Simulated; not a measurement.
## Pnnm (COD entry) AlH3, size series (96 atoms): repeated cells from small to large

Wanted: cost and convergence against size for Pnnm (COD entry) AlH3, size series (96 atoms).

Method: Kohn-Sham DFT, PBE, PAW (set soft_2), plane waves.

## (1) The starting structure

The cell holds 96 atoms: 24 Al and 72 H. Its edges and angles: a = 10.761 Å, b = 7.356 Å, c = 11.550 Å, α = 90.0°, β = 90.0°, γ = 90.0°. It derives from AlH3 (Pnnm, COD entry), repeated 2×1×2. Pnnm (COD entry) AlH3 (cell 5.381, 7.356, 5.775, 90, 90, 90), 2 x 1 x 2 conventional cells; ideal positions.

## (2) Plane waves, typed cell on a dense mesh

The typed cell on a k-mesh is the yardstick: it samples like Γ on the cell repeated as often as the mesh has points along each axis. Its own convergence isn't tested.

Input file input.yaml:

```yaml
crystal:
  lattice:
    - [10.7612, 0.0, 0.0]
    - [0.0, 7.3555, 0.0]
    - [0.0, 0.0, 11.5502]
  atoms:
    - { symbol: Al, position: [0.0, 0.0, 0.25] }
    - { symbol: Al, position: [0.25, 0.5, 0.0] }
    - { symbol: Al, position: [0.39371, 0.08486, 0.0] }
    - { symbol: Al, position: [0.10629, 0.91514, 0.0] }
    - { symbol: Al, position: [0.35629, 0.58486, 0.25] }
    - { symbol: Al, position: [0.14371, 0.41514, 0.25] }
    - { symbol: H, position: [0.0, 0.5, 0.25] }
    - { symbol: H, position: [0.25, 0.0, 0.0] }
    - { symbol: H, position: [0.3811, 0.0777, 0.1544] }
    - { symbol: H, position: [0.1189, 0.9223, 0.1544] }
    - { symbol: H, position: [0.3689, 0.5777, 0.0956] }
    - { symbol: H, position: [0.1311, 0.4223, 0.0956] }
    - { symbol: H, position: [0.1189, 0.9223, 0.3456] }
    - { symbol: H, position: [0.3811, 0.0777, 0.3456] }
    - { symbol: H, position: [0.1311, 0.4223, 0.4044] }
    - { symbol: H, position: [0.3689, 0.5777, 0.4044] }
    - { symbol: H, position: [0.0468, 0.1302, 0.0] }
    - { symbol: H, position: [0.4532, 0.8698, 0.0] }
    - { symbol: H, position: [0.2032, 0.6302, 0.25] }
    - { symbol: H, position: [0.2968, 0.3698, 0.25] }
    - { symbol: H, position: [0.3125, 0.2775, 0.0] }
    - { symbol: H, position: [0.1875, 0.7225, 0.0] }
    - { symbol: H, position: [0.4375, 0.7775, 0.25] }
    - { symbol: H, position: [0.0625, 0.2225, 0.25] }
    - { symbol: Al, position: [0.0, 0.0, 0.75] }
    - { symbol: Al, position: [0.25, 0.5, 0.5] }
    - { symbol: Al, position: [0.39371, 0.08486, 0.5] }
    - { symbol: Al, position: [0.10629, 0.91514, 0.5] }
    - { symbol: Al, position: [0.35629, 0.58486, 0.75] }
    - { symbol: Al, position: [0.14371, 0.41514, 0.75] }
    - { symbol: H, position: [0.0, 0.5, 0.75] }
    - { symbol: H, position: [0.25, 0.0, 0.5] }
    - { symbol: H, position: [0.3811, 0.0777, 0.6544] }
    - { symbol: H, position: [0.1189, 0.9223, 0.6544] }
    - { symbol: H, position: [0.3689, 0.5777, 0.5956] }
    - { symbol: H, position: [0.1311, 0.4223, 0.5956] }
    - { symbol: H, position: [0.1189, 0.9223, 0.8456] }
    - { symbol: H, position: [0.3811, 0.0777, 0.8456] }
    - { symbol: H, position: [0.1311, 0.4223, 0.9044] }
    - { symbol: H, position: [0.3689, 0.5777, 0.9044] }
    - { symbol: H, position: [0.0468, 0.1302, 0.5] }
    - { symbol: H, position: [0.4532, 0.8698, 0.5] }
    - { symbol: H, position: [0.2032, 0.6302, 0.75] }
    - { symbol: H, position: [0.2968, 0.3698, 0.75] }
    - { symbol: H, position: [0.3125, 0.2775, 0.5] }
    - { symbol: H, position: [0.1875, 0.7225, 0.5] }
    - { symbol: H, position: [0.4375, 0.7775, 0.75] }
    - { symbol: H, position: [0.0625, 0.2225, 0.75] }
    - { symbol: Al, position: [0.5, 0.0, 0.25] }
    - { symbol: Al, position: [0.75, 0.5, 0.0] }
    - { symbol: Al, position: [0.89371, 0.08486, 0.0] }
    - { symbol: Al, position: [0.60629, 0.91514, 0.0] }
    - { symbol: Al, position: [0.85629, 0.58486, 0.25] }
    - { symbol: Al, position: [0.64371, 0.41514, 0.25] }
    - { symbol: H, position: [0.5, 0.5, 0.25] }
    - { symbol: H, position: [0.75, 0.0, 0.0] }
    - { symbol: H, position: [0.8811, 0.0777, 0.1544] }
    - { symbol: H, position: [0.6189, 0.9223, 0.1544] }
    - { symbol: H, position: [0.8689, 0.5777, 0.0956] }
    - { symbol: H, position: [0.6311, 0.4223, 0.0956] }
    - { symbol: H, position: [0.6189, 0.9223, 0.3456] }
    - { symbol: H, position: [0.8811, 0.0777, 0.3456] }
    - { symbol: H, position: [0.6311, 0.4223, 0.4044] }
    - { symbol: H, position: [0.8689, 0.5777, 0.4044] }
    - { symbol: H, position: [0.5468, 0.1302, 0.0] }
    - { symbol: H, position: [0.9532, 0.8698, 0.0] }
    - { symbol: H, position: [0.7032, 0.6302, 0.25] }
    - { symbol: H, position: [0.7968, 0.3698, 0.25] }
    - { symbol: H, position: [0.8125, 0.2775, 0.0] }
    - { symbol: H, position: [0.6875, 0.7225, 0.0] }
    - { symbol: H, position: [0.9375, 0.7775, 0.25] }
    - { symbol: H, position: [0.5625, 0.2225, 0.25] }
    - { symbol: Al, position: [0.5, 0.0, 0.75] }
    - { symbol: Al, position: [0.75, 0.5, 0.5] }
    - { symbol: Al, position: [0.89371, 0.08486, 0.5] }
    - { symbol: Al, position: [0.60629, 0.91514, 0.5] }
    - { symbol: Al, position: [0.85629, 0.58486, 0.75] }
    - { symbol: Al, position: [0.64371, 0.41514, 0.75] }
    [... 12 atom lines left out ...]
    - { symbol: H, position: [0.7032, 0.6302, 0.75] }
    - { symbol: H, position: [0.7968, 0.3698, 0.75] }
    - { symbol: H, position: [0.8125, 0.2775, 0.5] }
    - { symbol: H, position: [0.6875, 0.7225, 0.5] }
    - { symbol: H, position: [0.9375, 0.7775, 0.75] }
    - { symbol: H, position: [0.5625, 0.2225, 0.75] }
kpoints:
  mp_grid: { grid: [2, 4, 2] }
hamiltonian:
  xc: pbe
scf:
  occupations: { method: gaussian, width: 0.025 }
output:
  forces: true
  stress: true
  populations: true
  dos:
    method: { smearing: { sigma: 0.15 } }
    de: 0.1
    projected: { site_lists: { Al: [Al], H: [H] } }
  eigenvalues: true
```

Started as:

```
$ dft run input.yaml --threads 8 --pin off --max-ram 15872MiB --backend cpu --events-out ev --progress --plain --runs-dir out
```

Numbers of over 12 decimals in the logs are rounded to 6 here.

The log of the run:

```text
Engine: dft, aarch64-unknown-linux-gnu
Pseudopotentials: kind: paw
Pseudopotential: Al, paw, valence charge 3, recommended cutoff 420 eV (normal), Al.paw
Pseudopotential: H, paw, valence charge 1, recommended cutoff 420 eV (normal), H.paw
[... 5 lines on functional and potentials left out ...]
Crystal: 96 atoms, lattice volume = 914.245 Å³
Basis set: ecut = 420 eV, 17841 PW (Γ), exchange–correlation on 144×100×160 points (8 copies of the dense FFT grid, shifted against one another)
Bands: 168, of which v1, the nominal top of the filled ones, is band 72 counted from 1 (71 counted from 0)
Symmetry: 32 space group operations
Space group: Pnnm (ITA 58), of the structure as read, at distance tolerance 9.7e-5 Å
k-points: 12 of 16
[... 5 lines on functional and potentials left out ...]
Initial density: superposition of atomic densities (neutral atoms: chi_scale 0, normalization atom), corrected by the library's trained network
Initial wavefunctions: pseudopotential atomic-orbital guess
Functional: x = pbe(κ = 0.804, μ = 0.219515), c = pbe(β = 0.066725)
SCF iter   1: F=—  HF=-14039.317439 eV  |F-HF|=—  |Δ(HF+E_count)|=         —  Δρ=3.94e-3  dr2=2.40e-1  ethr=1.77e-3  ⟨swp⟩=6.1  Hψ=9923  notcnv=0  defer=535
preconditioner: auto → Resta (q_TF=auto, 2.005 Å⁻¹)  ε∞=2.8  [insulator: Δε(μ)=3.087 eV  Ē_g=10.996 eV  σ=0.025 eV  W_gap=1.00  n_scr=120 (ndim 8)  ℏωp=14.7 eV  f_vac=0.000  D(μ)=0.00/eV (n_scr^D=0)  ε∞_Penn≈2.8]
SCF iter   2: F=—  HF=-14039.251005 eV  |F-HF|=—  |Δ(HF+E_count)|=   6.64e-2  Δρ=1.61e-3  dr2=4.14e-2  ethr=1.67e-4  ⟨swp⟩=2.0  Hψ=2412  notcnv=0  defer=1053
SCF iter   3: F=—  HF=-14039.242616 eV  |F-HF|=—  |Δ(HF+E_count)|=   8.39e-3  Δρ=4.26e-4  dr2=1.44e-3  ethr=2.88e-5  ⟨swp⟩=2.0  Hψ=1654  notcnv=0  defer=1068
SCF iter   4: F=—  HF=-14039.243411 eV  |F-HF|=—  |Δ(HF+E_count)|=   7.95e-4  Δρ=6.27e-5  dr2=4.78e-5  ethr=1.00e-6  ⟨swp⟩=2.7  Hψ=1871  notcnv=0  defer=1068
SCF iter   5: F=—  HF=-14039.243805 eV  |F-HF|=—  |Δ(HF+E_count)|=   3.94e-4  Δρ=1.48e-5  dr2=2.77e-6  ethr=3.32e-8  ⟨swp⟩=2.0  Hψ=1812  notcnv=0  defer=1068
SCF iter   6: F=—  HF=-14039.243810 eV  |F-HF|=—  |Δ(HF+E_count)|=   5.35e-6  Δρ=3.13e-6  dr2=1.32e-7  ethr=1.92e-9  ⟨swp⟩=2.0  Hψ=1798  notcnv=0  defer=1068
SCF iter   7: F=-14039.243811 eV  HF=-14039.243811 eV  |F-HF|=5.49e-9  |Δ(HF+E_count)|=   2.62e-7  Δρ=6.03e-7  dr2=2.82e-9  ethr=6.94e-11  ⟨swp⟩=16.4  Hψ=15070  notcnv=0
SCF 1 converged in 7 iterations: F = -14039.243811 eV  dr2 = 2.82e-9
  greatest PAW one-centre occupation: 0.391 electrons in one spin orbital (limit 2), on the Al atom at site 77 (counted from 0), in its partial waves of l = 0
SCF converged after 7 iterations
Free energy (F): -14039.243811 eV
Harris-Foulkes:  -14039.243811 eV  (|F-HF|=5.49e-9)
Internal energy: -14039.243811 eV  (E = F + TS)
E sigma→0 (E₀):  -14039.243811 eV
Fermi energy:    2.288353 eV
--- Per-component energies (eV) ---
  E_band       = -404.834311
  E_kinetic    = 1582.899906
  E_local      = -1489.351720  (includes V_loc(G=0)·N_el)
  E_nonlocal   = 338.794410
  E_hartree    = 420.567285
  E_xc         = -1611.077703
  E_vxc        = -1543.711124  (∫ρ·V_xc dr)
  E_paw        = -11253.735195  (= ΣΔE_a)
  E_vpaw       = -134.508219  (= ΣTr[D̂ρ^β])
  E_aug_tail   = -0.092052  (compensation charges beyond the density's cutoff)
  E_ewald      = -2027.248741
  E_smearing   = -0.000000  (= −TS)
  E_closure    = 0.000000  (closes the sum)
  Σ components = -14039.243811   (vs F -14039.243811, Δ=0.00e0)
--- Forces (eV/Å), atoms counted from 1 ---
  atom   1  Al     0.00000000     0.00000000     0.00000000
  atom   2  Al    -0.00000000     0.00000000    -0.00000000
  atom   3  Al    -0.59193856    -0.06193187     0.00000000
  atom   4  Al     0.59193856     0.06193187     0.00000000
  atom   5  Al     0.59193856    -0.06193187     0.00000000
  atom   6  Al    -0.59193856     0.06193187     0.00000000
  atom   7  H     -0.00000000     0.00000000     0.00000000
  atom   8  H     -0.00000000     0.00000000     0.00000000
  atom   9  H      0.58558392    -0.16969474    -0.24922304
  atom  10  H     -0.58558392     0.16969474    -0.24922304
  atom  11  H     -0.58558392    -0.16969474     0.24922304
  atom  12  H      0.58558392     0.16969474     0.24922304
  atom  13  H     -0.58558392     0.16969474     0.24922304
  atom  14  H      0.58558392    -0.16969474     0.24922304
[...]
atom  95  H     -0.10068313     0.74451968    -0.00000000
  atom  96  H      0.10068313    -0.74451968    -0.00000000
  max |Σ_I F_I| component: 2.22e-16 eV/Å
--- Stress (GPa, compression-positive) ---
       -1.110878      -0.000000      -0.000000
       -0.000000       4.155882      -0.000000
       -0.000000       0.000000      -2.483210
  P = ⅓ Tr σ = 0.1873 GPa (1.873 kbar)
--- Band table (eV; the first three rows and the last of 12) ---
  k-point 0: bands = ["-8.1218", "-7.2953", "-7.2953", "-7.2334", [... 152 levels ...], "10.5812", "10.5812", "10.7283", "11.1278", "11.1278", "11.3475", "11.4106", "11.4244", "11.4244", "11.7132", "11.7132", "11.9847"]
[...]
--- Löwdin populations: 96 sites ---
  site symbol       q [e]
     0     Al      2.3026
     1     Al      2.3026
     2     Al      2.2986
[...]
95      H      1.2470
  spilling = 0.012068 (of n_electrons = 144.000000)
```

Elapsed: 31 s, on 8 threads of Arm Neoverse V2, shared host; peak memory 6.6 GiB.

In the SCF lines HF is the Harris–Foulkes energy and dr2 the Hartree energy of the density residual, in eV; the loop may stop once dr2 is under the threshold and the program's other checks hold. Hψ counts applications of the Hamiltonian.

Read from the output:

```
free energy                                      : -14039.2438 eV
free energy per atom                             : -146.2421 eV/atom
SCF cycles                                       : 7
pressure                                         : 0.1873 GPa
r.m.s. force component                           : 0.3618 eV/Å
longest force                                    : 0.7546 eV/Å
Fermi energy                                     : 2.288 eV
gap (highest filled to lowest empty level) : 3.037 eV
spilling of the projection                       : 0.01207
```

The r.m.s. force component of 0.36 eV/Å sets the scale for the differences below.

## (3) Plane waves, 96 atoms

The typed cell is solved at Γ alone, the coarsest sampling of the series.

input.yaml, the sections that differ from step 2:

```yaml
kpoints:
  mp_grid: { grid: [1, 1, 1] }
output:
  forces: true
  eigenvalues: true
# crystal, hamiltonian, scf: as in step 2
```

The log of the run:

```text
[...]
Crystal: 96 atoms, lattice volume = 914.245 Å³
Basis set: ecut = 420 eV, 17841 PW (Γ), exchange–correlation on 144×100×160 points (8 copies of the dense FFT grid, shifted against one another)
Bands: 168, of which v1, the nominal top of the filled ones, is band 72 counted from 1 (71 counted from 0)
Symmetry: 32 space group operations
[...]
k-points: 1
[...]
SCF iter   1: F=—  HF=-14038.136489 eV  |F-HF|=—  |Δ(HF+E_count)|=         —  Δρ=3.85e-3  dr2=2.28e-1  ethr=1.77e-3  ⟨swp⟩=6.0  Hψ=836  notcnv=0  defer=40
[...]
SCF iter   3: F=—  HF=-14038.069845 eV  |F-HF|=—  |Δ(HF+E_count)|=   6.35e-3  Δρ=4.18e-4  dr2=1.50e-3  ethr=2.68e-5  ⟨swp⟩=3.0  Hψ=143  notcnv=0  defer=4
automatic band count: iteration 3 solves 83 bands in place of 168: the levels show a gap, and the empty bands left out lie too high to hold charge; the band table lists the bands solved (type scf.n_extra_bands for more)
SCF iter   4: F=—  HF=-14038.070756 eV  |F-HF|=—  |Δ(HF+E_count)|=   9.11e-4  Δρ=6.34e-5  dr2=5.69e-5  ethr=1.04e-6  ⟨swp⟩=2.0  Hψ=139  notcnv=0  defer=4
[...]
SCF iter   7: F=-14038.071167 eV  HF=-14038.071167 eV  |F-HF|=3.26e-9  |Δ(HF+E_count)|=   2.11e-7  Δρ=6.49e-7  dr2=3.94e-9  ethr=6.94e-11  ⟨swp⟩=12.0  Hψ=357  notcnv=0
SCF 1 converged in 7 iterations: F = -14038.071167 eV  dr2 = 3.94e-9
[...]
SCF converged after 7 iterations
Free energy (F): -14038.071167 eV
[...]
Internal energy: -14038.071167 eV  (E = F + TS)
E sigma→0 (E₀):  -14038.071167 eV
Fermi energy:    2.394205 eV
[...]
Σ components = -14038.071167   (vs F -14038.071167, Δ=0.00e0)
--- Forces (eV/Å), atoms counted from 1 ---
  atom   1  Al     0.00000000     0.00000000    -0.00000000
  atom   2  Al     0.00000000    -0.00000000     0.00000000
  atom   3  Al    -0.57725409    -0.03748175     0.00000000
  atom   4  Al     0.57725409     0.03748175    -0.00000000
[...]
atom  96  H      0.13373226    -0.78280761    -0.00000000
  max |Σ_I F_I| component: 1.05e-15 eV/Å
--- Band table (eV) ---
[...]
```

Run time: 1.3 s. Hardware: 8 threads; peak memory 0.78 GiB.

The energy lies 12.2 meV/atom above the dense-mesh reference.

## (4) Support functions, 96 atoms

The typed cell is solved at Γ alone, now in support functions.

This step: Kohn-Sham DFT, PBE, PAW (set soft_2), localised support functions (medium).

input.yaml: that of step 3 with these lines changed.

```diff
@@ -13,2 +13,4 @@
   occupations: { method: gaussian, width: 0.025 }
+  eigensolver: { kind: { support_functions: { accuracy: medium } } }
+  max_iter: 150
 output:
```

Elapsed: 12 s, on 8 threads; peak memory 1.4 GiB; 89 s of CPU time.

The program notes that the band table was not solved further than the SCF left it and it switched symmetry off.

It converged in 9 SCF cycles; the log is left out.

The energy lies 10.4 meV/atom above the dense-mesh reference, and 1.8 meV/atom below plane waves of the same size, an offset between the two bases that leaves the sampling error alike.

## (5) Plane waves, 192 atoms

The cell is repeated and solved at Γ in plane waves, whose cost grows towards the cube of the size.

This step: Kohn-Sham DFT, PBE, PAW (set soft_2), plane waves.

input.yaml, the sections that differ from step 4:

```yaml
crystal:
  lattice:
    - [10.7612, 0.0, 0.0]
    - [0.0, 7.3555, 0.0]
    - [0.0, 0.0, 11.5502]
  atoms:
    [... the 96 atom lines of step 2 ...]
  supercell: [1, 2, 1]
scf:
  occupations: { method: gaussian, width: 0.025 }
# kpoints, hamiltonian, output: as in step 4
```

The job ended after 4.8 s (8 threads; peak memory 1.9 GiB).

The program repeats the typed cell 1×2×1 times, 192 atoms in all; totals in the log are those of the whole repeated cell, and force differences are taken after averaging over the copies of each atom.

It converged in 7 SCF cycles; the log is left out.

The energy lies 4.17 meV/atom above the dense-mesh reference.

## (6) Support functions, 192 atoms

The repeated cell is solved at Γ in support functions.

This step: Kohn-Sham DFT, PBE, PAW (set soft_2), localised support functions (medium).

input.yaml: that of step 5 with these lines changed.

```diff
@@ -14,2 +14,4 @@
   occupations: { method: gaussian, width: 0.025 }
+  eigensolver: { kind: { support_functions: { accuracy: medium } } }
+  max_iter: 150
 output:
```

It took 23 s on 8 threads; peak memory 2.6 GiB; 3 min of CPU time.

The program repeats the typed cell 1×2×1 times, 192 atoms in all; totals in the log are those of the whole repeated cell, and force differences are taken after averaging over the copies of each atom.

It converged in 9 SCF cycles; the log is left out.

The energy lies 2.33 meV/atom above the dense-mesh reference, and 1.8 meV/atom below plane waves of the same size, an offset between the two bases that leaves the sampling error alike.

## (7) Support functions, 1152 atoms

The repeated cell is solved at Γ in support functions.

input.yaml: that of step 6 with these lines changed.

```diff
@@ -7,3 +7,3 @@
     [... the 96 atom lines of step 2 ...]
-  supercell: [1, 2, 1]
+  supercell: [2, 3, 2]
 kpoints:
```

Wall time 4.8 min (8 threads); peak memory 11 GiB.

The program repeats the typed cell 2×3×2 times, 1152 atoms in all; totals in the log are those of the whole repeated cell, and force differences are taken after averaging over the copies of each atom.

It converged in 11 SCF cycles; the log is left out.

The energy lies 1.81 meV/atom below the dense-mesh reference.

[end of part 1 of 2]

[Logs are printed without paths, hosts, clocks, repeated set-up lines and the standing remarks that a program may print on its own settings, such as how far it seeks lower states.]

[Hosts, paths, dates, database ids (printed as entryN), source tags and the programs' standing remarks are cut or masked in the printed files.]
